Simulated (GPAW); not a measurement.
# F K-edge XANES of CaMgAsO4F (Tilasite, C2/c)

What does one-electron theory with a core hole give for the F K edge of CaMgAsO4F (Tilasite, C2/c)?

Calculated with GPAW 26.7.0; X-ray absorption from dipole matrix elements to empty bands, plane-wave PAW LDA.

This is a report of a sequence of runs, with most program output left out.

### Step 1. The structure

Symmetry: C2/c, No. 15, monoclinic system. The conventional cell has a = 6.681 Å, b = 8.950 Å, c = 7.047 Å, α = 90.00°, β = 113.10°, γ = 90.00°. Nearest to As lie 4 O at 1.68 to 1.69 Å. Nearest to Ca lie 1 F at 2.24 Å and 6 O at 2.41 to 2.63 Å. Nearest to Mg lie 2 F at 1.91 Å and 4 O at 2.08 to 2.12 Å. Nearest to F lie 2 Mg at 1.91 Å and 1 Ca at 2.24 Å. Nearest to O lie 1 As at 1.69 Å and 1 Mg at 2.12 Å and 2 Ca at 2.41 to 2.63 Å. Nearest to O lie 1 As at 1.68 Å and 1 Mg at 2.08 Å and 1 Ca at 2.46 Å. Farther neighbours and most contacts between anions are not listed.

Coordinates:

```xyz
16
Lattice="3.3405 -4.4750 0.0000 3.3405 4.4750 0.0000 -2.7648 0.0000 6.4818" Properties=species:S:1:pos:R:3 pbc="T T T"
As    2.6493    1.6065    1.6204
As    1.2669   -1.6065    4.8613
Ca    2.6493   -1.5018    1.6204
Ca    1.2669    1.5018    4.8613
Mg    0.0000    0.0000    0.0000
Mg   -1.3824    0.0000    3.2409
F     2.6493   -3.7420    1.6204
F     1.2669    3.7420    4.8613
O     0.1506   -2.5516    5.7007
O     2.3833   -2.5516    4.0219
O     3.7656    2.5516    0.7811
O     1.5330    2.5516    2.4598
O     3.3598    0.5710    2.7411
O     1.9388    0.5710    0.4997
O     0.5564   -0.5710    3.7406
O     1.9774   -0.5710    5.9820
```

### Step 2. The field without a hole

The ground state comes first: it tells whether the system has a gap, which decides how the excited electron is treated.

File scf.py:

```python
import numpy as np
from ase import Atoms
from ase.parallel import parprint, paropen
from gpaw import GPAW, PW, FermiDirac, Mixer, MixerDif, setup_paths
from gpaw.test import gen
setup_paths.insert(0, '.')
gen('F', name='nch1s', xcname='LDA', corehole=(1, 0, 0), write_xml=True)
from gpaw.mpi import world
world.barrier()

atoms = Atoms('As2Ca2Mg2F2O8',
    cell=[[3.3405, -4.475, 0],
     [3.3405, 4.475, 0],
     [-2.76476701, 0, 6.48177817]],
    scaled_positions=[[0.3205, 0.6795, 0.25],
     [0.6795, 0.3205, 0.75],
     [0.6678, 0.3322, 0.25],
     [0.3322, 0.6678, 0.75],
     [0, 0, 0],
     [0, 0, 0.5],
     [0.9181, 0.0819, 0.25],
     [0.0819, 0.9181, 0.75],
     [0.6716, 0.1014, 0.8795],
     [0.8986, 0.3284, 0.6205],
     [0.3284, 0.8986, 0.1205],
     [0.1014, 0.6716, 0.3795],
     [0.6141, 0.7417, 0.4229],
     [0.2583, 0.3859, 0.0771],
     [0.3859, 0.2583, 0.5771],
     [0.7417, 0.6141, 0.9229]],
    pbc=True)
atoms.calc = calc = GPAW(legacy_gpaw=True, mode=PW(500, force_complex_dtype=True), xc='LDA', setups={6: 'nch1s'},
    kpts={'size': (4, 4, 3), 'gamma': True}, occupations=FermiDirac(0.05),
    charge=0, mixer=Mixer(0.1, 5, 50), maxiter=150,
    convergence={'density': 0.0001, 'eigenstates': 1e-6}, txt='scf.txt')
energy = atoms.get_potential_energy() + calc.get_reference_energy()
ef = calc.get_fermi_level()
out = dict(energy=energy, fermi=ef, forces=atoms.get_forces().tolist())
parprint(f'all-electron energy {energy:.4f} eV, Fermi level {ef:.4f} eV')
ev = np.array([[calc.get_eigenvalues(k, s) for k in range(len(calc.get_ibz_k_points()))] for s in range(calc.get_number_of_spins())])
out['homo'], out['lumo'], out['counts'] = ev[ev < ef].max(), ev[ev > ef].min(), sorted(set((ev < ef).sum((0, 2)).tolist()))
out['filled'] = (ev[:, 0] < ef).sum(1).tolist()
import json
with paropen('out.json', 'w') as f:
    json.dump(out, f)
```

Launch:

```bash
$ OMP_NUM_THREADS=1 mpirun -n 4 gpaw python scf.py
```

Wall time 65 s (4 MPI ranks of Intel Xeon Platinum 8488C (Sapphire Rapids), shared host); peak memory 0.34 GiB.

The mesh shows a gap of 4.33 eV, so the hole is first treated in a charged cell, without the excited electron.

### Step 3. Cell without a hole, the energy reference

The photon energy needs a difference of total energies, so the cell and mesh of the coming hole run are first run without a hole.

Edit scf.py of step 2 so:

```diff
@@ -32,3 +32,3 @@
 atoms.calc = calc = GPAW(legacy_gpaw=True, mode=PW(500, force_complex_dtype=True), xc='LDA', setups={6: 'nch1s'},
-    kpts={'size': (4, 4, 3), 'gamma': True}, occupations=FermiDirac(0.05),
+    kpts={'size': (3, 3, 3), 'gamma': True}, occupations=FermiDirac(0.02),
     charge=0, mixer=Mixer(0.1, 5, 50), maxiter=150,
```

Elapsed: 33 s, on 4 MPI ranks; peak memory 0.31 GiB.

Reference energy: -192356.601 eV with the cores included.

### Step 4. Spectrum with FCH, F atom 7

The holes are 5.6 Å apart. In GPAW the data set carries the hole's charge, so charge=0 means a charged cell and charge=-1 a neutral one. The excited electron is left out and a uniform background balances the charge. After the field has converged, empty bands are computed with the density fixed and the dipole matrix elements are summed.

The absorber has 2 Mg at 1.91 Å and 1 Ca at 2.24 Å (distorted trigonal planar, site symmetry 2).

File xas.py:

```python
import numpy as np
from ase import Atoms
from ase.parallel import parprint, paropen
from gpaw import GPAW, PW, FermiDirac, Mixer, MixerDif, setup_paths
from gpaw.test import gen
setup_paths.insert(0, '.')
gen('F', name='fch1s', xcname='LDA', corehole=(1, 0, 1), write_xml=True)
from gpaw.mpi import world
world.barrier()

atoms = Atoms('As2Ca2Mg2F2O8',
    cell=[[3.3405, -4.475, 0],
     [3.3405, 4.475, 0],
     [-2.76476701, 0, 6.48177817]],
    scaled_positions=[[0.3205, 0.6795, 0.25],
     [0.6795, 0.3205, 0.75],
     [0.6678, 0.3322, 0.25],
     [0.3322, 0.6678, 0.75],
     [0, 0, 0],
     [0, 0, 0.5],
     [0.9181, 0.0819, 0.25],
     [0.0819, 0.9181, 0.75],
     [0.6716, 0.1014, 0.8795],
     [0.8986, 0.3284, 0.6205],
     [0.3284, 0.8986, 0.1205],
     [0.1014, 0.6716, 0.3795],
     [0.6141, 0.7417, 0.4229],
     [0.2583, 0.3859, 0.0771],
     [0.3859, 0.2583, 0.5771],
     [0.7417, 0.6141, 0.9229]],
    pbc=True)
atoms.calc = calc = GPAW(legacy_gpaw=True, mode=PW(500, force_complex_dtype=True), xc='LDA', setups={6: 'fch1s'},
    kpts={'size': (3, 3, 3), 'gamma': True}, occupations=FermiDirac(0.02),
    charge=0, mixer=Mixer(0.1, 5, 50), maxiter=150,
    convergence={'density': 0.0001, 'eigenstates': 1e-6}, txt='scf.txt')
energy = atoms.get_potential_energy() + calc.get_reference_energy()
ef = calc.get_fermi_level()
out = dict(energy=energy, fermi=ef, forces=atoms.get_forces().tolist())
parprint(f'all-electron energy {energy:.4f} eV, Fermi level {ef:.4f} eV')
ev = np.array([[calc.get_eigenvalues(k, s) for k in range(len(calc.get_ibz_k_points()))] for s in range(calc.get_number_of_spins())])
out['homo'], out['lumo'], out['counts'] = ev[ev < ef].max(), ev[ev > ef].min(), sorted(set((ev < ef).sum((0, 2)).tolist()))
out['filled'] = (ev[:, 0] < ef).sum(1).tolist()

from ase.units import Ha
from gpaw.xas import dipole_matrix_elements
nb = int(calc.get_number_of_electrons() / 2) + 118
top, nb = nb, nb + 8 + nb // 12
nscf = calc.fixed_density(kpts={'size': (4, 4, 3), 'gamma': True}, nbands=nb,
    convergence={'bands': top, 'eigenstates': 5e-3}, maxiter=60, txt='nscf.txt')
cell = atoms.cell.array
ops = [cell.T @ U.T @ np.linalg.inv(cell.T) for U in nscf.wfs.kd.symmetry.op_scc]
filled = [56]  # bands filled in the ground state, by spin
E = np.arange(-6, 34, 0.1)
fwhm = np.interp(E, [4, 25], [0.9, 3.5])
Y, X, zero, highest = 0, 0, 1e9, 1e9
for spin in range(nscf.get_number_of_spins()):
    wfs = nscf.wfs
    mine = wfs.bd.get_slice()  # this rank's bands
    A = dipole_matrix_elements(wfs.setups[6])
    eps = np.zeros((wfs.kd.nibzkpts, nb))
    d = np.zeros((3, A.shape[1], wfs.kd.nibzkpts, nb), complex)
    for kpt in wfs.kpt_u:
        if kpt.s == spin and 6 in kpt.P_ani:
            eps[kpt.k, mine] = kpt.eps_n * Ha
            d[:, :, kpt.k, mine] = (kpt.weight * wfs.nspins / 2) ** 0.5 * np.inner(A, kpt.P_ani[6])
    world.sum(eps)
    world.sum(d)
    T = np.einsum('amkn,bmkn->abkn', d, d.conj()).real
    T = sum(np.einsum('ai,ijkn,bj->abkn', R, T, R) for R in ops) / len(ops)
    empty = np.ones_like(eps, bool) & (np.arange(nb) >= filled[spin])
    zero, highest = min(zero, eps[empty].min()), min(highest, eps[:, top - 1].min())
    lines = [(eps, T, empty)] if spin == 0 else lines + [(eps, T, empty)]
for eps, T, empty in lines:
    f = np.einsum('aakn->akn', T).reshape(3, -1)
    x = eps.ravel() - zero
    w = np.interp(x, E, fwhm) / 2.35482
    g = np.exp(-0.5 * ((E[:, None] - x) / w) ** 2) / (w * (2 * np.pi) ** 0.5)
    Y = Y + (f * empty.ravel()) @ g.T
    X = X + (f * ~empty.ravel()) @ g.T
out.update(E=E.round(2).tolist(), xas=Y.tolist(), xes=X.tolist(), zero=zero, valid=highest - zero, nk=len(eps), nb=nb)
for i in range(0, len(E), 10):
    parprint(f'{E[i]:7.2f}', *(f'{v:10.3e}' for v in Y[:, i]))
import json
with paropen('out.json', 'w') as f:
    json.dump(out, f)
```

Launch:

```bash
$ OMP_NUM_THREADS=1 mpirun -n 4 gpaw python xas.py
```

The job ended after 1.9 min (4 MPI ranks; peak memory 0.54 GiB).

The F K spectrum, F atom 7, full core hole (charged cell) (energy from the lowest empty level; intensity scaled to a mean of 1 over the first 20 eV; polarised curves are means over the symmetry-equivalent atoms):

```tsv
E (eV)	isotropic	ε ∥ x	ε ∥ y	ε ∥ z
-2.0	0.00	0.00	0.00	0.00
-1.5	0.00	0.00	0.00	0.00
-1.0	0.00	0.00	0.00	0.00
-0.5	0.00	0.00	0.00	0.00
0.0	0.01	0.01	0.01	0.01
0.5	0.05	0.04	0.04	0.07
1.0	0.14	0.12	0.09	0.20
1.5	0.30	0.31	0.16	0.43
2.0	0.44	0.56	0.18	0.58
2.5	0.70	1.17	0.22	0.72
3.0	0.84	1.10	0.66	0.76
3.5	1.00	0.85	1.29	0.88
4.0	1.10	0.79	1.68	0.83
4.5	1.34	0.75	2.57	0.71
5.0	1.42	0.89	2.71	0.66
5.5	1.36	1.01	2.41	0.64
6.0	1.48	1.20	2.49	0.74
6.5	1.78	1.59	2.68	1.06
7.0	2.13	2.05	2.64	1.71
7.5	2.61	2.62	2.32	2.88
8.0	2.93	2.96	1.71	4.12
8.5	2.63	2.66	1.05	4.19
9.0	1.82	1.91	0.57	2.97
9.5	1.10	1.20	0.31	1.78
10.0	0.77	0.81	0.24	1.27
10.5	0.71	0.69	0.27	1.17
11.0	0.75	0.70	0.37	1.18
11.5	0.82	0.72	0.52	1.21
12.0	0.88	0.70	0.69	1.25
12.5	0.92	0.65	0.84	1.26
13.0	0.91	0.58	0.93	1.21
13.5	0.85	0.51	0.94	1.09
14.0	0.75	0.46	0.87	0.92
14.5	0.64	0.42	0.77	0.75
15.0	0.56	0.40	0.66	0.61
15.5	0.51	0.43	0.58	0.53
16.0	0.51	0.48	0.55	0.50
16.5	0.54	0.56	0.56	0.52
17.0	0.59	0.63	0.58	0.56
17.5	0.64	0.69	0.62	0.60
18.0	0.67	0.72	0.65	0.65
18.5	0.71	0.73	0.69	0.71
19.0	0.75	0.73	0.73	0.79
19.5	0.80	0.74	0.78	0.89
20.0	0.87	0.76	0.84	1.00
20.5	0.93	0.79	0.91	1.10
21.0	1.00	0.84	0.97	1.19
21.5	1.06	0.90	1.03	1.25
22.0	1.11	0.98	1.07	1.29
22.5	1.15	1.05	1.09	1.31
23.0	1.18	1.11	1.10	1.31
23.5	1.19	1.16	1.10	1.30
24.0	1.18	1.18	1.10	1.27
24.5	1.17	1.20	1.11	1.22
25.0	1.16	1.21	1.13	1.14
25.5	1.15	1.22	1.17	1.06
26.0	1.13	1.23	1.21	0.96
26.5	1.12	1.23	1.25	0.88
27.0	1.10	1.22	1.28	0.80
27.5	1.08	1.20	1.31	0.73
28.0	1.06	1.18	1.33	0.68
28.5	1.05	1.14	1.35	0.65
29.0	1.04	1.11	1.37	0.64
29.5	1.03	1.07	1.38	0.64
30.0	1.02	1.04	1.37	0.65
```

Main maxima below 24 eV (height): 4.9 eV (1.43), 8.0 eV (2.93), 12.6 eV (0.92) and 23.7 eV (1.19). A K edge sees empty p states on the absorber.

The hole costs E(hole) − E(ground) = 683.33 eV, and the lowest empty level of the hole cell on the spectrum's mesh lies at 7.13 eV, which puts the zero at 690.46 eV. One term is added: -9.89 eV, since the hole is spin-paired here and a spin-polarised one costs that much less in the free atom (computed apart). The photon energy is then 680.57 eV. The functional and the charged cell's background leave an error in such absolute values: in the free atom LDA prices this hole 4.7 eV below PBE (computed apart), and PBE is itself good to a few eV.

### Step 5. Excitation energy, F atom 7

With the excited electron kept in the cell the system stays neutral, and the energy difference is an excitation energy by itself. In a small cell that electron takes up a good share of the lowest empty band, or all of one, which shifts the value from the true onset.

Changed against the first core-hole run: core hole to XCH, with the smearing that suits a partly filled band.

Edit scf.py of step 3 so:

```diff
@@ -6,3 +6,3 @@
 setup_paths.insert(0, '.')
-gen('F', name='nch1s', xcname='LDA', corehole=(1, 0, 0), write_xml=True)
+gen('F', name='fch1s', xcname='LDA', corehole=(1, 0, 1), write_xml=True)
 from gpaw.mpi import world
@@ -31,5 +31,5 @@
     pbc=True)
-atoms.calc = calc = GPAW(legacy_gpaw=True, mode=PW(500, force_complex_dtype=True), xc='LDA', setups={6: 'nch1s'},
-    kpts={'size': (3, 3, 3), 'gamma': True}, occupations=FermiDirac(0.02),
-    charge=0, mixer=Mixer(0.1, 5, 50), maxiter=150,
+atoms.calc = calc = GPAW(legacy_gpaw=True, mode=PW(500, force_complex_dtype=True), xc='LDA', setups={6: 'fch1s'},
+    kpts={'size': (3, 3, 3), 'gamma': True}, occupations=FermiDirac(0.04),
+    charge=-1, mixer=Mixer(0.1, 5, 50), maxiter=150,
     convergence={'density': 0.0001, 'eigenstates': 1e-6}, txt='scf.txt')
```

Launch:

```bash
$ OMP_NUM_THREADS=1 mpirun -n 4 gpaw python scf.py
```

Run time: 32 s. Hardware: 4 MPI ranks; peak memory 0.31 GiB; 2.1 min of CPU time.

The total-energy difference is 691.49 eV. With the free-atom term of -9.89 eV for this edge, the photon energy is 681.60 eV.

### Step 6. What came out

| Property | Result |
| --- | --- |
| absorber and edge | F K, atom 7 of the ground-state input (counted from 1) |
| surroundings | 2 Mg at 1.91 Å and 1 Ca at 2.24 Å (distorted trigonal planar, site symmetry 2) |
| highest intensity below 16 eV | 8.0 eV above the zero, height 2.93 |
| photon energy of the zero, with the added terms | 680.6 eV (raw 690.5 eV; LDA puts this hole about 5 eV below PBE, itself good to a few eV) |

The F K edge of atom 7, with 2 Mg at 1.91 Å and 1 Ca at 2.24 Å (distorted trigonal planar, site symmetry 2), has its highest intensity of the first 16 eV at 8.0 eV above the zero, near 689 eV in photon energy (LDA puts this hole about 5 eV below PBE, itself good to a few eV), 2.9 times the mean level of the first 20 eV (Gaussian full width 0.9 eV up to 4 eV, rising linearly to 3.5 eV at 25 eV). The neutral-cell energy lies +1.0 eV from the charged-cell zero, a gap made of the charged-cell error and of where the added electron settles. At the F K edge of atom 7 polarisation matters most near 8.5 eV, where the curves differ by 3.1 on this scale. The holes are only 5.6 Å apart, so the shape is probably not converged with cell size; no larger cell was run here. The mesh is coarse (0.32 Å⁻¹ between points), so small maxima may be mesh ripples. The structure is a published determination, not relaxed.

[Logs are printed without paths, hosts, clocks, repeated set-up lines and the standing remarks that a program may print on its own settings, such as how far it seeks lower states.]

[Hosts, paths, dates, database ids (printed as entryN), source tags and the programs' standing remarks are cut or masked in the printed files.]

[Lists of maxima count a maximum above −3 eV only where it reaches 4 % of the highest in the window and stands out from its surroundings by 2 % of it (1.5 % where it reaches 55 %); shoulders and weaker maxima are passed over, and of the rest the first, up to two pre-edge ones and the few strongest are named.]
